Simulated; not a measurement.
# The vacancy V_S (site 2) in SrAl2S4 (Cccm) at charge +1

Aim: the structure, spin and electronic states of V_S (site 2) in SrAl2S4 (Cccm) with charge +1. The model is a cell of 56 host atoms with 1 S taken out.

Calculated with an electronic-structure code; plane-wave PAW DFT, PBEsol; relaxation and single points of a defect supercell at fixed charge in a uniform background.

## (1) Starting point

The cell holds 55 atoms: 8 Sr, 16 Al and 31 S. Cell: a = 14.695 Å, b = 11.978 Å, c = 11.937 Å, α = 75.8°, β = 52.2°, γ = 52.0°. It derives from SrAl2S4 (space group Cccm). Nearest the centre at fractional (0.417, 0.417, 0.833): Al12 at 2.27 Å, Al14 at 2.27 Å, Sr6 at 3.11 Å, Sr8 at 3.11 Å, S48 at 3.44 Å, S52 at 3.45 Å, S49 at 3.45 Å, S30 at 3.75 Å. The cell carries charge +1.

Screening for the image-charge correction: ε∞ = (5.15, 4.65, 4.64), ε0 = (9.32, 8.46, 7.92), from a response run on this crystal (DFPT, PBEsol) at that run's own cell.

The cell's shortest repeat is 11.8 Å.

The run is spin-polarised, with the moment locked to 1 μB.

## (2) Relaxation, PBEsol

Random displacements of about 0.05 Å break the site symmetry at the start, so that the relaxation can reach a distorted minimum if there is one. Forces are taken at one point at (¼, ¼, ¼). The cell holds 1 electron fewer than the neutral one, with a uniform background that keeps it neutral on the whole. The electron count is odd, so at least one spin is unpaired; this run locks the moment at 1 μB.

File qp1_M1.relax/input.yaml:

```yaml
crystal:
  lattice:
    - [0.0, 10.36681709, 10.41477452]
    - [5.91708563, 0.0, 10.41477452]
    - [5.91708563, 10.36681709, 0.0]
  atoms:
    - { symbol: Sr, position: [0.375, 0.875, 0.125] }
    - { symbol: Sr, position: [0.375, 0.875, 0.625] }
    - { symbol: Sr, position: [0.875, 0.375, 0.125] }
    - { symbol: Sr, position: [0.875, 0.375, 0.625] }
    - { symbol: Sr, position: [0.125, 0.625, 0.375] }
    - { symbol: Sr, position: [0.125, 0.625, 0.875] }
    - { symbol: Sr, position: [0.625, 0.125, 0.375] }
    - { symbol: Sr, position: [0.625, 0.125, 0.875] }
    - { symbol: Al, position: [0.11860939, 0.88139061, 0.11981368] }
    - { symbol: Al, position: [0.11860939, 0.88139061, 0.61981368] }
    - { symbol: Al, position: [0.61860939, 0.38139061, 0.11981368] }
    - { symbol: Al, position: [0.61860939, 0.38139061, 0.61981368] }
    - { symbol: Al, position: [0.38139061, 0.61860939, 0.38018632] }
    - { symbol: Al, position: [0.38139061, 0.61860939, 0.88018632] }
    - { symbol: Al, position: [0.88139061, 0.11860939, 0.38018632] }
    - { symbol: Al, position: [0.88139061, 0.11860939, 0.88018632] }
    - { symbol: Al, position: [0.36981368, 0.13018632, 0.36860939] }
    - { symbol: Al, position: [0.36981368, 0.13018632, 0.86860939] }
    - { symbol: Al, position: [0.86981368, 0.63018632, 0.36860939] }
    - { symbol: Al, position: [0.86981368, 0.63018632, 0.86860939] }
    - { symbol: Al, position: [0.13018632, 0.36981368, 0.13139061] }
    - { symbol: Al, position: [0.13018632, 0.36981368, 0.63139061] }
    - { symbol: Al, position: [0.63018632, 0.86981368, 0.13139061] }
    - { symbol: Al, position: [0.63018632, 0.86981368, 0.63139061] }
    - { symbol: S, position: [0.32363615, 0.67636385, 0.09106717] }
    - { symbol: S, position: [0.32363615, 0.67636385, 0.59106717] }
    - { symbol: S, position: [0.82363615, 0.17636385, 0.09106717] }
    - { symbol: S, position: [0.82363615, 0.17636385, 0.59106717] }
    - { symbol: S, position: [0.17636385, 0.82363615, 0.40893283] }
    - { symbol: S, position: [0.17636385, 0.82363615, 0.90893283] }
    - { symbol: S, position: [0.67636385, 0.32363615, 0.40893283] }
    - { symbol: S, position: [0.67636385, 0.32363615, 0.90893283] }
    - { symbol: S, position: [0.34106717, 0.15893283, 0.07363615] }
    - { symbol: S, position: [0.34106717, 0.15893283, 0.57363615] }
    - { symbol: S, position: [0.84106717, 0.65893283, 0.07363615] }
    - { symbol: S, position: [0.84106717, 0.65893283, 0.57363615] }
    - { symbol: S, position: [0.15893283, 0.34106717, 0.42636385] }
    - { symbol: S, position: [0.15893283, 0.34106717, 0.92636385] }
    - { symbol: S, position: [0.65893283, 0.84106717, 0.42636385] }
    - { symbol: S, position: [0.65893283, 0.84106717, 0.92636385] }
    - { symbol: S, position: [0.41743096, 0.91743096, 0.33256904] }
    - { symbol: S, position: [0.41743096, 0.91743096, 0.83256904] }
    - { symbol: S, position: [0.91743096, 0.41743096, 0.33256904] }
    - { symbol: S, position: [0.91743096, 0.41743096, 0.83256904] }
    - { symbol: S, position: [0.08256904, 0.08256904, 0.16743096] }
    - { symbol: S, position: [0.08256904, 0.08256904, 0.66743096] }
    - { symbol: S, position: [0.58256904, 0.58256904, 0.16743096] }
    - { symbol: S, position: [0.58256904, 0.58256904, 0.66743096] }
    - { symbol: S, position: [0.08256904, 0.58256904, 0.16743096] }
    - { symbol: S, position: [0.08256904, 0.58256904, 0.66743096] }
    - { symbol: S, position: [0.58256904, 0.08256904, 0.16743096] }
    - { symbol: S, position: [0.58256904, 0.08256904, 0.66743096] }
    - { symbol: S, position: [0.41743096, 0.41743096, 0.33256904] }
    - { symbol: S, position: [0.91743096, 0.91743096, 0.33256904] }
    - { symbol: S, position: [0.91743096, 0.91743096, 0.83256904] }
  host:
    repeats: [1, 1, 1]
    atoms:
      - { symbol: Sr, position: [0.375, 0.875, 0.125] }
      - { symbol: Sr, position: [0.375, 0.875, 0.625] }
      # ... 54 more atoms of the perfect host
total_charge: 1
basis:
  ecutwfc: 420
  xc_grid: 2
hamiltonian:
  xc: pbesol
kpoints:
  mp_grid: { grid: [1, 1, 1], shift: [0.25, 0.25, 0.25] }
magnetization:
  spin_polarized: true
  initial_magnetization: 1
  spin_locking: { lock_magnetization: hard }
scf:
  occupations: { method: fixed }
  max_iter: 80
output:
  forces: true
  charged_corrections:
    epsilon: [5.15, 4.65, 4.64]
    static_epsilon: [9.32, 8.46, 7.92]
    defect_position: [0.417431, 0.417431, 0.832569]
relax:
  f_tol: 0.02
  max_steps: 80
  random_displacement: { amplitude: 0.05, seed: 1854 }
checkpoint:
  write: "../qp1_M1.relax.run"
  compress: false
  write_wavefunctions: true
  write_every: 100000
```

Run with:

```
$ dft run input.yaml --threads 4 --pin off --max-ram 7536MiB --backend cpu --events-out ev --progress --plain --runs-dir out
```

Numbers of over 12 decimals in the logs are rounded to 6 here.

Log:

```text
[... repeated set-up lines and file paths are left out, and long positions are rounded to six places ...]
Engine: dft, aarch64-unknown-linux-gnu
Pseudopotentials: kind: paw
Pseudopotential: Sr, paw, valence charge 10, recommended cutoff 420 eV (normal), Sr.paw
Pseudopotential: Al, paw, valence charge 3, recommended cutoff 420 eV (normal), Al.paw
Pseudopotential: S, paw, valence charge 6, recommended cutoff 420 eV (normal), S.paw
Functional definition: PBEsol
  exchange = pbesol_x
  correlation = pbesol_c
Crystal: 55 atoms, lattice volume = 1277.713 Å³
Basis set: ecut = 420 eV, 24919 PW (Γ), exchange–correlation on 200×162×160 points (8 copies of the dense FFT grid, shifted against one another)
Bands: 212, of which v1, the nominal top of the filled ones, is band 157 counted from 1 (156 counted from 0)
Symmetry: 1 space group operations
k-points: 1
Non-local potential: Sr, projectors of the file, l = 0: 3, l = 1: 2, l = 2: 2
Non-local potential: Al, projectors of the file, l = 0: 2, l = 1: 2, l = 2: 1
Non-local potential: S, projectors of the file, l = 0: 2, l = 1: 2, l = 2: 2
PAW form: soft (Blöchl's): semilocal exchange-correlation on the pseudo side does not see the compensation charge
PAW frozen core: Sr, regenerated for the run's functional, and the local potential with it (the file was generated under x = pbe(κ = 0.804, μ = 0.219515), c = pbe(β = 0.066725))
PAW frozen core: Al, regenerated for the run's functional, and the local potential with it (the file was generated under x = pbe(κ = 0.804, μ = 0.219515), c = pbe(β = 0.066725))
PAW frozen core: S, regenerated for the run's functional, and the local potential with it (the file was generated under x = pbe(κ = 0.804, μ = 0.219515), c = pbe(β = 0.066725))
PAW one-centre angular grid: Sr, 110 points (default); XC on 64 Gauss nodes
PAW one-centre angular grid: Al, 110 points (default); XC on 64 Gauss nodes
PAW one-centre angular grid: S, 110 points (default); XC on 64 Gauss nodes
Initial density: superposition of atomic densities (chi_scale 0.1, normalization cell, long waves kept (reshape's long-wave potential 0.10 eV rms))
Starting moments: Σ|m| = 1 μB on 55 of 55 sites
Initial wavefunctions: pseudopotential atomic-orbital guess
Functional: x = pbesol(κ = 0.804, μ = 0.123457), c = pbesol(β = 0.046)
SCF iter   1: F=—  HF=-63857.959052 eV  |F-HF|=—  |Δ(HF+E_count)|=         —  Δρ=1.92e-2 (↑1.86e-2 ↓1.92e-2)  dr2=3.14e1  dr2_m=4.39e-2  M=1.000 μB ∫|m|=1.014 μB  β_m=0.30  ethr=3.10e-3  ⟨swp⟩=9.5  Hψ=1512  notcnv=0  defer=106
preconditioner: auto → Resta (q_TF=auto, 2.158 Å⁻¹)  ε∞=3.9  [insulator: Δε(μ)=1.502 eV  Ē_g=9.593 eV  n_scr=192 (ndim 8)  ℏωp=16.4 eV  f_vac=0.000  ε∞_Penn≈3.9]
spin=Collinear: Resta preconditioning applied to the charge; magnetization (m = ρ↑ − ρ↓) channel mixes plain (no charge-response kernel on spin).
SCF iter   2: F=—  HF=-63851.958690 eV  |F-HF|=—  |Δ(HF+E_count)|=    6.00e0  Δρ=1.36e-2 (↑1.32e-2 ↓1.36e-2)  dr2=1.62e1  dr2_m=2.53e-2  M=1.000 μB ∫|m|=1.015 μB  β_m=0.65  ethr=3.10e-3  ⟨swp⟩=4.0  Hψ=758  notcnv=0  defer=103
SCF iter   3: F=—  HF=-63845.900745 eV  |F-HF|=—  |Δ(HF+E_count)|=    6.06e0  Δρ=2.27e-3 (↑2.27e-3 ↓2.27e-3)  dr2=3.06e-1  dr2_m=3.80e-4  M=1.000 μB ∫|m|=1.034 μB  β_m=0.82  ethr=3.10e-3  ⟨swp⟩=4.5  Hψ=671  notcnv=0  defer=107
SCF iter   4: F=—  HF=-63845.954215 eV  |F-HF|=—  |Δ(HF+E_count)|=   5.35e-2  Δρ=5.73e-4 (↑5.73e-4 ↓5.59e-4)  dr2=2.94e-2  dr2_m=1.57e-5  M=1.000 μB ∫|m|=1.042 μB  β_m=0.85  ethr=9.78e-5  ⟨swp⟩=4.0  Hψ=793  notcnv=0  defer=107
SCF iter   5: F=—  HF=-63845.969347 eV  |F-HF|=—  |Δ(HF+E_count)|=   1.51e-2  Δρ=1.83e-4 (↑1.83e-4 ↓1.82e-4)  dr2=4.59e-3  dr2_m=1.76e-6  M=1.000 μB ∫|m|=1.039 μB  β_m=0.93  ethr=9.39e-6  ⟨swp⟩=3.5  Hψ=540  notcnv=0  defer=107
SCF iter   6: F=—  HF=-63845.977608 eV  |F-HF|=—  |Δ(HF+E_count)|=   8.26e-3  Δρ=7.08e-5 (↑7.03e-5 ↓7.08e-5)  dr2=7.45e-4  dr2_m=2.29e-7  M=1.000 μB ∫|m|=1.039 μB  β_m=0.96  ethr=1.47e-6  ⟨swp⟩=2.5  Hψ=616  notcnv=0  defer=107
SCF iter   7: F=—  HF=-63845.979046 eV  |F-HF|=—  |Δ(HF+E_count)|=   1.44e-3  Δρ=2.59e-5 (↑2.57e-5 ↓2.59e-5)  dr2=8.13e-5  dr2_m=5.86e-8  M=1.000 μB ∫|m|=1.039 μB  β_m=0.98  ethr=2.38e-7  ⟨swp⟩=2.0  Hψ=631  notcnv=0  defer=107
SCF iter   8: F=—  HF=-63845.979175 eV  |F-HF|=—  |Δ(HF+E_count)|=   1.28e-4  Δρ=1.06e-5 (↑1.04e-5 ↓1.06e-5)  dr2=1.39e-5  dr2_m=3.20e-9  M=1.000 μB ∫|m|=1.038 μB  β_m=0.94  ethr=3.19e-9  ⟨swp⟩=5.0  Hψ=1476  notcnv=0
SCF iter   9: F=-63845.979185 eV  HF=-63845.979185 eV  |F-HF|=5.71e-7  |Δ(HF+E_count)|=   1.01e-5  Δρ=2.41e-6 (↑2.34e-6 ↓2.41e-6)  dr2=5.30e-7  dr2_m=6.57e-10  M=1.000 μB ∫|m|=1.038 μB  ethr=3.19e-9  ⟨swp⟩=4.0  Hψ=1147  notcnv=0
SCF 1 converged in 9 iterations: F = -63845.979185 eV  dr2 = 5.30e-7
  greatest PAW one-centre occupation: 0.986 electrons in one spin orbital (limit 2), on the Sr atom at site 5 (counted from 0), in its partial waves of l = 0
relax step   1: F+E_penalty+E_count = -63845.97918520 eV  Δ(F+E_penalty+E_count) = +0.000e0 eV  max|allowed force component| = 1.072e0 eV/Å  Δτ_max = 0.0000 Å  (9 SCF iters, dr2 threshold 1.00e-5 eV, accepted)
[... the SCF cycles and remarks between the steps are left out from here to the last step ...]
relax step   2: F+E_penalty+E_count = -63846.69567036 eV  Δ(F+E_penalty+E_count) = -7.165e-1 eV  max|allowed force component| = 4.972e-1 eV/Å  Δτ_max = 0.1952 Å  (6 SCF iters, dr2 threshold 7.19e-5 eV, accepted)
relax step   3: F+E_penalty+E_count = -63846.81333017 eV  Δ(F+E_penalty+E_count) = -1.177e-1 eV  max|allowed force component| = 1.288e-1 eV/Å  Δτ_max = 0.1249 Å  (6 SCF iters, dr2 threshold 1.55e-5 eV, accepted)
relax step   4: F+E_penalty+E_count = -63846.83525679 eV  Δ(F+E_penalty+E_count) = -2.193e-2 eV  max|allowed force component| = 3.759e-2 eV/Å  Δτ_max = 0.0552 Å  (6 SCF iters, dr2 threshold 1.11e-6 eV, accepted)
relax step   5: F+E_penalty+E_count = -63846.83807366 eV  Δ(F+E_penalty+E_count) = -2.817e-3 eV  max|allowed force component| = 2.684e-2 eV/Å  Δτ_max = 0.0233 Å  (6 SCF iters, accepted)
SCF iter   1: F=—  HF=-63846.837514 eV  |F-HF|=—  |Δ(HF+E_count)|=         —  Δρ=1.01e-4 (↑9.88e-5 ↓1.01e-4)  dr2=5.07e-4  dr2_m=2.06e-6  M=1.000 μB ∫|m|=1.038 μB  β_m=0.30  ethr=1.34e-6  ⟨swp⟩=5.0  Hψ=795  notcnv=0  defer=107
SCF iter   2: F=—  HF=-63846.837472 eV  |F-HF|=—  |Δ(HF+E_count)|=   4.23e-5  Δρ=7.27e-5 (↑7.14e-5 ↓7.27e-5)  dr2=2.48e-4  dr2_m=1.10e-6  M=1.000 μB ∫|m|=1.038 μB  β_m=0.65  ethr=1.62e-7  ⟨swp⟩=1.0  Hψ=440  notcnv=0  defer=107
SCF iter   3: F=—  HF=-63846.837432 eV  |F-HF|=—  |Δ(HF+E_count)|=   4.01e-5  Δρ=9.55e-6 (↑9.33e-6 ↓9.55e-6)  dr2=3.87e-6  dr2_m=3.28e-8  M=1.000 μB ∫|m|=1.038 μB  β_m=0.71  ethr=7.91e-8  ⟨swp⟩=2.0  Hψ=625  notcnv=0  defer=96
SCF iter   4: F=—  HF=-63846.838482 eV  |F-HF|=—  |Δ(HF+E_count)|=   1.05e-3  Δρ=2.45e-6 (↑2.41e-6 ↓2.45e-6)  dr2=3.64e-7  dr2_m=4.35e-9  M=1.000 μB ∫|m|=1.038 μB  β_m=0.77  ethr=1.24e-9  ⟨swp⟩=2.0  Hψ=626  notcnv=0  defer=95
iter 5 did not close the SCF: its close was put off for a magnetic moment that had not settled (scf_convergence_deferred on its scf_iter line)
SCF iter   5: F=-63846.838482 eV  HF=-63846.838482 eV  |F-HF|=2.34e-8  |Δ(HF+E_count)|=   1.48e-7  Δρ=7.42e-7 (↑7.19e-7 ↓7.42e-7)  dr2=3.94e-8  dr2_m=4.62e-10  M=1.000 μB ∫|m|=1.038 μB  β_m=0.88  ethr=3.19e-11  ⟨swp⟩=4.5  Hψ=1202  notcnv=0
SCF iter   6: F=-63846.838482 eV  HF=-63846.838482 eV  |F-HF|=6.40e-10  |Δ(HF+E_count)|=   3.07e-8  Δρ=2.58e-7 (↑2.58e-7 ↓2.48e-7)  dr2=7.20e-9  dr2_m=2.29e-11  M=1.000 μB ∫|m|=1.038 μB  ethr=1.26e-11  ⟨swp⟩=2.0  Hψ=1203  notcnv=0
SCF 6 converged in 6 iterations: F = -63846.838482 eV  dr2 = 7.20e-9
relax step   6: F+E_penalty+E_count = -63846.83848206 eV  Δ(F+E_penalty+E_count) = -4.084e-4 eV  max|allowed force component| = 4.855e-3 eV/Å  Δτ_max = 0.0066 Å  (6 SCF iters, accepted)
NSCF: frozen V_eff on 1 k-points
the band table was solved once a step of the walk had ended and its energy, with any forces and stress, was formed, with the checks that follow a solve (2396 applications of the Hamiltonian). They found nothing against the state; [...]
SCF converged after 6 iterations
Stability checked in part: among states of this total moment the steps that led to this state did not find it unstable. No probe was made; neither looks for a lower state of another moment (fixed_total_moment; see scf.lower_state_search)
Magnetization: 1.0000 μB (157.0000 up, 156.0000 down)
Absolute magnetization: 1.0413 μB (∫|ρ↑−ρ↓|, with the PAW one-centre terms)
Spin contamination: 0.0029 ħ² per cell (⟨S²⟩ above its minimum at these occupations)
Per-site moments (μB) at R_I (Å): [(0.00072757, 1.257234), (0.000501837, 1.250180), (0.000844592, 1.257755), [... 52 left out ...]
Free energy (F): -63846.838482 eV
Harris-Foulkes:  -63846.838482 eV  (|F-HF|=6.40e-10)
Internal energy: -63846.838482 eV  (E = F + TS)
E sigma→0 (E₀):  -63846.838482 eV
Fermi energy:    5.147471 (↑ 5.147471, ↓ 4.225366) eV
--- Per-component energies (eV) ---
  E_band       = -1024.431724
  E_kinetic    = 5659.822108
  E_local      = -10513.252708  (includes V_loc(G=0)·N_el)
  E_nonlocal   = 2672.140360
  E_hartree    = 3091.817360
  E_xc         = -4993.486660
  E_vxc        = -4480.233322  (∫ρ·V_xc dr)
  E_paw        = -46542.416839  (= ΣΔE_a)
  E_vpaw       = -546.542245  (= ΣTr[D̂ρ^β])
  E_aug_tail   = -0.000001  (compensation charges beyond the density's cutoff)
  E_ewald      = -13224.763535
  E_core_change = 3.301432  (= ΣΔE_core)
  E_smearing   = -0.000000  (= −TS)
  E_closure    = 0.000000  (closes the sum)
  E_deformation_potential = 12.107046  (in the stress; not in F)
  Σ components = -63846.838482   (vs F -63846.838482, Δ=0.00e0)
--- Forces (eV/Å), atoms counted from 1 ---
  atom   1  Sr     0.00093319     0.00004711     0.00006758
  atom   2  Sr     0.00075060     0.00068600    -0.00089508
  [... 3 atoms left out ...]
  atom   6  Sr     0.00300214    -0.00313310    -0.00273064
  [... 1 atom left out ...]
  atom   8  Sr     0.00020299     0.00102655     0.00020854
  [... 3 atoms left out ...]
  atom  12  Al    -0.00234949     0.00217521    -0.00206710
  [... 1 atom left out ...]
  atom  14  Al    -0.00096307    -0.00067621     0.00261827
  [... 3 atoms left out ...]
  atom  18  Al     0.00060592    -0.00002628    -0.00085365
  [... 9 atoms left out ...]
  atom  28  S     -0.00144812    -0.00007081     0.00185298
  [... 1 atom left out ...]
  atom  30  S      0.00359549     0.00020525     0.00113411
  [... 17 atoms left out ...]
  atom  48  S      0.00308260    -0.00157181     0.00029179
  atom  49  S      0.00107263     0.00196657    -0.00049919
  [... 2 atoms left out ...]
  atom  52  S     -0.00290522     0.00284123    -0.00050751
  [... 3 atoms left out ...]
  max |Σ_I F_I| component: 2.13e-5 eV/Å
--- Charged-cell corrections in eV (Makov–Payne, q = +1.000 e, ε = [9.320, 8.460, 7.920]) ---
  F (periodic)     = -63846.838482  (uncorrected; the corrections below are reported, never added to it)
  E_corr1          = +0.223219  (monopole, q²α_M/2ε̄L, of the cell on which ε is isotropic)
  F Makov-Payne    = -63846.615263  (F + E_corr1; no measured alignment; for a localised charge, not one spread in a band: unchecked)
  no potential alignment in this run, which stands beside a crystal: run the host's input off dft write-host-input, and read the two finished runs by dft place-levels (neither reads a slab, a wire or a sheet, whose cell leaves a vacuum)
--- Band table (eV) ---
  k-point 0 ↑: bands = ["-29.3143", "-29.3113", "-29.1762", "-29.1728", [... 204 left out ...] "10.4511", "10.5074", "10.5612", "10.5994"]
  k-point 0 ↓: bands = ["-29.3123", "-29.3090", "-29.1760", "-29.1725", [... 204 left out ...] "10.4772", "10.5262", "10.5866", "10.6230"]
--- Relaxed structure (6 steps of the walk, 6 accepted, 0 SCFs on fresh bases) ---
  F+E_penalty+E_count = -63846.83848206 eV   max|allowed force component| = 4.855e-3 eV/Å
  atoms:
    - { symbol: Sr, position: [0.373509, 0.876316, 0.126955] }
    - { symbol: Sr, position: [0.372620, 0.880662, 0.622929] }
    [... 3 atoms left out ...]
    - { symbol: Sr, position: [0.109491, 0.635440, 0.882334] }
    [... 1 atom left out ...]
    - { symbol: Sr, position: [0.634842, 0.110041, 0.873528] }
    [... 3 atoms left out ...]
    - { symbol: Al, position: [0.624890, 0.389266, 0.612814] }
    [... 1 atom left out ...]
    - { symbol: Al, position: [0.387868, 0.626274, 0.874217] }
    [... 3 atoms left out ...]
    - { symbol: Al, position: [0.369538, 0.131085, 0.868683] }
    [... 9 atoms left out ...]
    - { symbol: S, position: [0.816960, 0.180651, 0.595958] }
    [... 1 atom left out ...]
    - { symbol: S, position: [0.179143, 0.818138, 0.907770] }
    [... 17 atoms left out ...]
    - { symbol: S, position: [0.587230, 0.588607, 0.662834] }
    - { symbol: S, position: [0.086577, 0.581711, 0.163651] }
    [... 2 atoms left out ...]
    - { symbol: S, position: [0.581370, 0.086509, 0.668813] }
    [... 3 atoms left out ...]
```

Run time: 2.5 min. Hardware: 4 threads of Arm Neoverse V1, shared host; peak memory 3 GiB.

The steps of the relaxation:

| step | energy less that of the first step (eV) | largest force component (eV/Å) |
| --- | --- | --- |
| 1 | 0.0000 | 1.0725 |
| 2 | -0.7165 | 0.4972 |
| 3 | -0.8341 | 0.1288 |
| 4 | -0.8561 | 0.0376 |
| 5 | -0.8589 | 0.0268 |
| 6 | -0.8593 | 0.0049 |

The atoms that moved most (Å, from the sites as typed, ahead of the random displacement, the mean shift of all atoms taken out):

| atom | dx | dy | dz | length |
| --- | --- | --- | --- | --- |
| Al12 | 0.000 | -0.008 | 0.147 | 0.147 |
| Al14 | 0.005 | 0.005 | 0.147 | 0.147 |
| Sr8 | -0.102 | 0.086 | -0.054 | 0.144 |
| Sr6 | 0.100 | -0.085 | -0.053 | 0.142 |
| S48 | 0.004 | 0.000 | 0.111 | 0.111 |
| Sr2 | 0.016 | -0.046 | 0.034 | 0.060 |
| S28 | 0.049 | -0.019 | -0.025 | 0.059 |
| Sr4 | -0.017 | 0.043 | 0.034 | 0.058 |

The largest force component ends at 0.0049 eV/Å, within the tolerance of 0.02 eV/Å. The energy fell by 0.86 eV, counted from the randomly displaced start.

The atoms nearest to the centre after the run:

| atom | distance (Å) |
| --- | --- |
| Al12 | 2.378 |
| Al14 | 2.387 |
| Sr8 | 3.246 |
| Sr6 | 3.248 |
| S52 | 3.405 |
| S49 | 3.406 |
| S48 | 3.551 |
| S28 | 3.684 |
| S30 | 3.695 |

(Continued in part 2 of 2.)

[Logs are printed without paths, hosts, clocks, repeated set-up lines and the standing remarks that a program may print on its own settings, such as how far it seeks lower states.]

[Hosts, paths, dates, database ids (printed as entryN), source tags and the programs' standing remarks are cut or masked in the printed files.]

[A defect's name tells the site on which it was built; relaxed atoms can leave that site.]

[For some hosts the program warned that the k-mesh of the response run may be too coarse for force constants and the static dielectric constant; such warnings are not shown here.]
